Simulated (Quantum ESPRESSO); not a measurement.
# Angle-resolved view of monolayer H-MoTe2, part 5 of 5

Aim: the bands that angle-resolved photoemission would see on monolayer H-MoTe2, and the vacuum level. Spin–orbit coupling is left out of the bands unless a step names it.

Quantum ESPRESSO 7.5; DFT, PBEsol, plane waves, ultrasoft GBRV pseudopotentials, scalar-relativistic.

So far, gap on the k-mesh (eV): step 3 (relaxation) 1.13; step 4 (self-consistent run) 1.13.

### Step 6. Bands by layer (continued)

A(k,E), middle over k along the path and E. Zero: valence-band maximum.

Ten even steps from '_' (0.00 eV⁻¹) to '@' (1.77 eV⁻¹), each cell a mean:
```
....::..______________________________......--==--::::::::..
________..............------::........____..::::--::..______
::..______________..::......::::..____......______..____..::
--==--........::----..______..--::----..__________..--**==--
::::++%%##**++==--..____________::::::====++++******++::::::
======--==----::__________________..::----==++++++====++====
....____________________________________________________....
::..__________________________________________________....::
--==++==--::..____..............________........::--======--
________..::====------++**++==----==++++==------..__________
____________..--==++==------==++**++::::::..____....________
....______......::--##@@@@@@%%--....::......................
________..__....::==::______::==--______..............______
::::::::......--::______________::--______________......::::
__..::::::--::..__________________..::::::::--------::::..__
..______......________________________....________________..
..........::::::::______________..::::::________________....
____..__________..::--::::::--::..______..____________..____
____________________________________________________________
____________________________________________________________
____________________________________________________________
____________________________________________________________
```
Columns: k along the path (Å⁻¹) from 0 to 2.82; rows upwards: E (eV) from -7.20 to 4.11.

Peaks of A(k,E) at the labelled points: for each region the eleven nearest the zero at most, each over 6 % of that point's highest, and the highest may be left out; weight and spread sum the levels within three half widths or 0.3 eV, so near peaks share levels. Peaks of the spectral function, the first 40 of 82 rows:

```
point  weight on  E (eV)  A (1/eV)  weight near the peak  rms spread of levels (eV)
    K      total   -4.64     4.271                     2                      0.078
    K      total   -4.52     4.304                     2                      0.078
    K      total   -3.94     3.409                     1                          0
    K      total      -3     5.836                     2                      0.032
    K      total   -1.76     3.259                     1                          0
    K      total       0     3.246                     1                          0
    K      total    1.12     3.282                     1                          0
    K      total    1.82     3.329                     1                          0
    K      total     2.6     3.272                     1                          0
    K      total    4.18     3.284                     1                          0
    K        top   -4.62     1.229                 0.597                      0.077
    K        top    -4.5     1.339                 0.597                      0.077
    K        top   -3.94     1.032                 0.302                          0
    K        top   -3.02     1.945                  0.66                      0.031
    K        top   -1.76     0.891                 0.274                          0
    K        top       0     0.342                 0.104                          0
    K        top    1.14      0.16                 0.042                          0
    K        top    1.82     0.878                 0.271                          0
    K        top     2.6     0.423                 0.126                          0
    K        top    4.18     0.601                 0.181                          0
    K     middle   -4.64      0.47                 0.184                      0.073
    K     middle   -3.94     0.484                 0.144                          0
    K     middle   -2.98     1.118                 0.351                      0.014
    K     middle   -1.76     0.583                 0.177                          0
    K     middle       0     2.119                 0.659                          0
    K     middle    1.12       1.9                 0.587                          0
    K     middle    1.82     0.916                 0.263                          0
    K     middle     2.6     1.815                 0.562                          0
    K     middle    4.18       0.9                 0.272                          0
    Γ      total    -5.1     3.199                     1                          0
    Γ      total   -1.72     8.232                     3                      0.046
    Γ      total    -0.9     6.661                     2                          0
    Γ      total    -0.5     3.649                     1                          0
    Γ      total    3.16      7.13                     4                      0.143
    Γ      total    3.44     7.212                     4                      0.143
    Γ      total    3.96     3.664                     1                          0
    Γ        top    -5.1     0.713                 0.223                          0
    Γ        top   -1.78     1.359                 0.499                      0.046
    Γ        top    -0.9      0.87                 0.256                          0
    Γ        top    -0.5     0.694                 0.198                          0
```

States with weight above 0.08 nearest the zero at K of the zone, within the window kept, -5.5 to 4.2 eV (levels that the program groups as degenerate share a row):

| E (eV) | weight, total | weight, top | weight, middle |
| --- | --- | --- | --- |
| -4.49 | 1.00 | 0.33 | 0.06 |
| -3.93 | 1.00 | 0.30 | 0.14 |
| -3.04 | 1.00 | 0.41 | 0.02 |
| -2.98 | 1.00 | 0.25 | 0.33 |
| -1.76 | 1.00 | 0.27 | 0.18 |
| 0.00 | 1.00 | 0.10 | 0.66 |
| 1.13 | 1.00 | 0.04 | 0.59 |
| 1.82 | 1.00 | 0.27 | 0.26 |
| 2.60 | 1.00 | 0.13 | 0.56 |
| 4.18 | 1.00 | 0.18 | 0.27 |

States with weight above 0.08 nearest the zero at Γ of the zone, within the window kept, -5.5 to 4.2 eV (levels that the program groups as degenerate share a row):

```
E (eV)  weight, total  weight, top  weight, middle
 -5.10           1.00         0.22            0.38
 -1.79           1.00         0.33            0.06
 -1.70           2.00         0.17            1.18
 -0.89           2.00         0.26            0.63
 -0.49           1.00         0.20            0.25
  3.15           2.00         0.69            0.20
  3.44           2.00         0.73            0.32
  3.96           1.00         0.20            0.01
```

States with weight above 0.08 nearest the zero at M of the zone, within the window kept, -5.5 to 4.2 eV (levels that the program groups as degenerate share a row):

```csv
E (eV),"weight, total","weight, top","weight, middle"
-3.41,1.00,0.22,0.38
-2.34,1.00,0.20,0.22
-1.67,1.00,0.30,0.14
-0.78,1.00,0.16,0.38
-0.29,1.00,0.32,0.13
1.48,1.00,0.07,0.73
1.77,1.00,0.11,0.53
3.29,1.00,0.24,0.20
3.75,1.00,0.33,0.20
3.89,1.00,0.24,0.32
```

### Step 7. Outcome

```yaml
ionisation_potential: 4.93 eV
electron_affinity_kohn_sham: 3.79 eV
```

**Reading.** The valence top of monolayer H-MoTe2 lies 4.93 eV below the vacuum and the lowest empty level 3.79 eV. The gap on the path is direct at K. The scalar-relativistic gap is 0.45 eV wider than in the crystal as given, the usual direction, since the bands that disperse along the stacking narrow in few sheets; relaxation of the sheet may add to it. The in-plane lattice is the parent's, not this functional's own, and band edges are sensitive to such strain. Spin–orbit coupling is left out, which matters for the heavy atoms here. The affinity uses the Kohn–Sham gap, which is too small, so the true affinity is lower and the true ionisation potential usually higher.

Measured cost of this study's runs, whether or not they are used above (Te2Mo, cutoff 544.2 eV), on shared hosts:

| program | run | level | atoms | k-mesh | hardware | wall time |
| --- | --- | --- | --- | --- | --- | --- |
| Quantum ESPRESSO's pw.x | SCF | PBEsol | 6 | 12×12×2 | 4 MPI ranks of Arm Neoverse V2 | 33 s |
| Quantum ESPRESSO's projwfc.x | projections | PBEsol | 6 | 12×12×2 | 4 MPI ranks of Arm Neoverse V2 | 1.9 s |
| Quantum ESPRESSO's pw.x | relaxation of atoms | PBEsol+D3(BJ) | 3 | 6×6×1 | 4 MPI ranks of Arm Neoverse V2 | 31 s |
| Quantum ESPRESSO's pw.x | SCF | PBEsol | 3 | 12×12×1 | 4 MPI ranks of Arm Neoverse V2 | 21 s |
| Quantum ESPRESSO's pp.x and average.x | post-processing | PBEsol | 3 | 12×12×1 | 1 thread of Arm Neoverse V2 | 1.8 s |
| Quantum ESPRESSO's pw.x | bands at fixed density | PBEsol | 3 | – | 4 MPI ranks of Arm Neoverse V2 | 23 s |

Each time is that of one step. Some steps read the files of earlier runs, which need not all be listed here.

[Logs are printed without paths, hosts, clocks, repeated set-up lines and the standing remarks that a program may print on its own settings, such as how far it seeks lower states.]

[Hosts, paths, dates, database ids (printed as entryN), source tags and the programs' standing remarks are cut or masked in the printed files.]

[Maps of the electrostatic potential energy from the unnamed code leave out the sawtooth potential of an applied field or a dipole correction, so their vacuum need not be flat; work functions include it.]
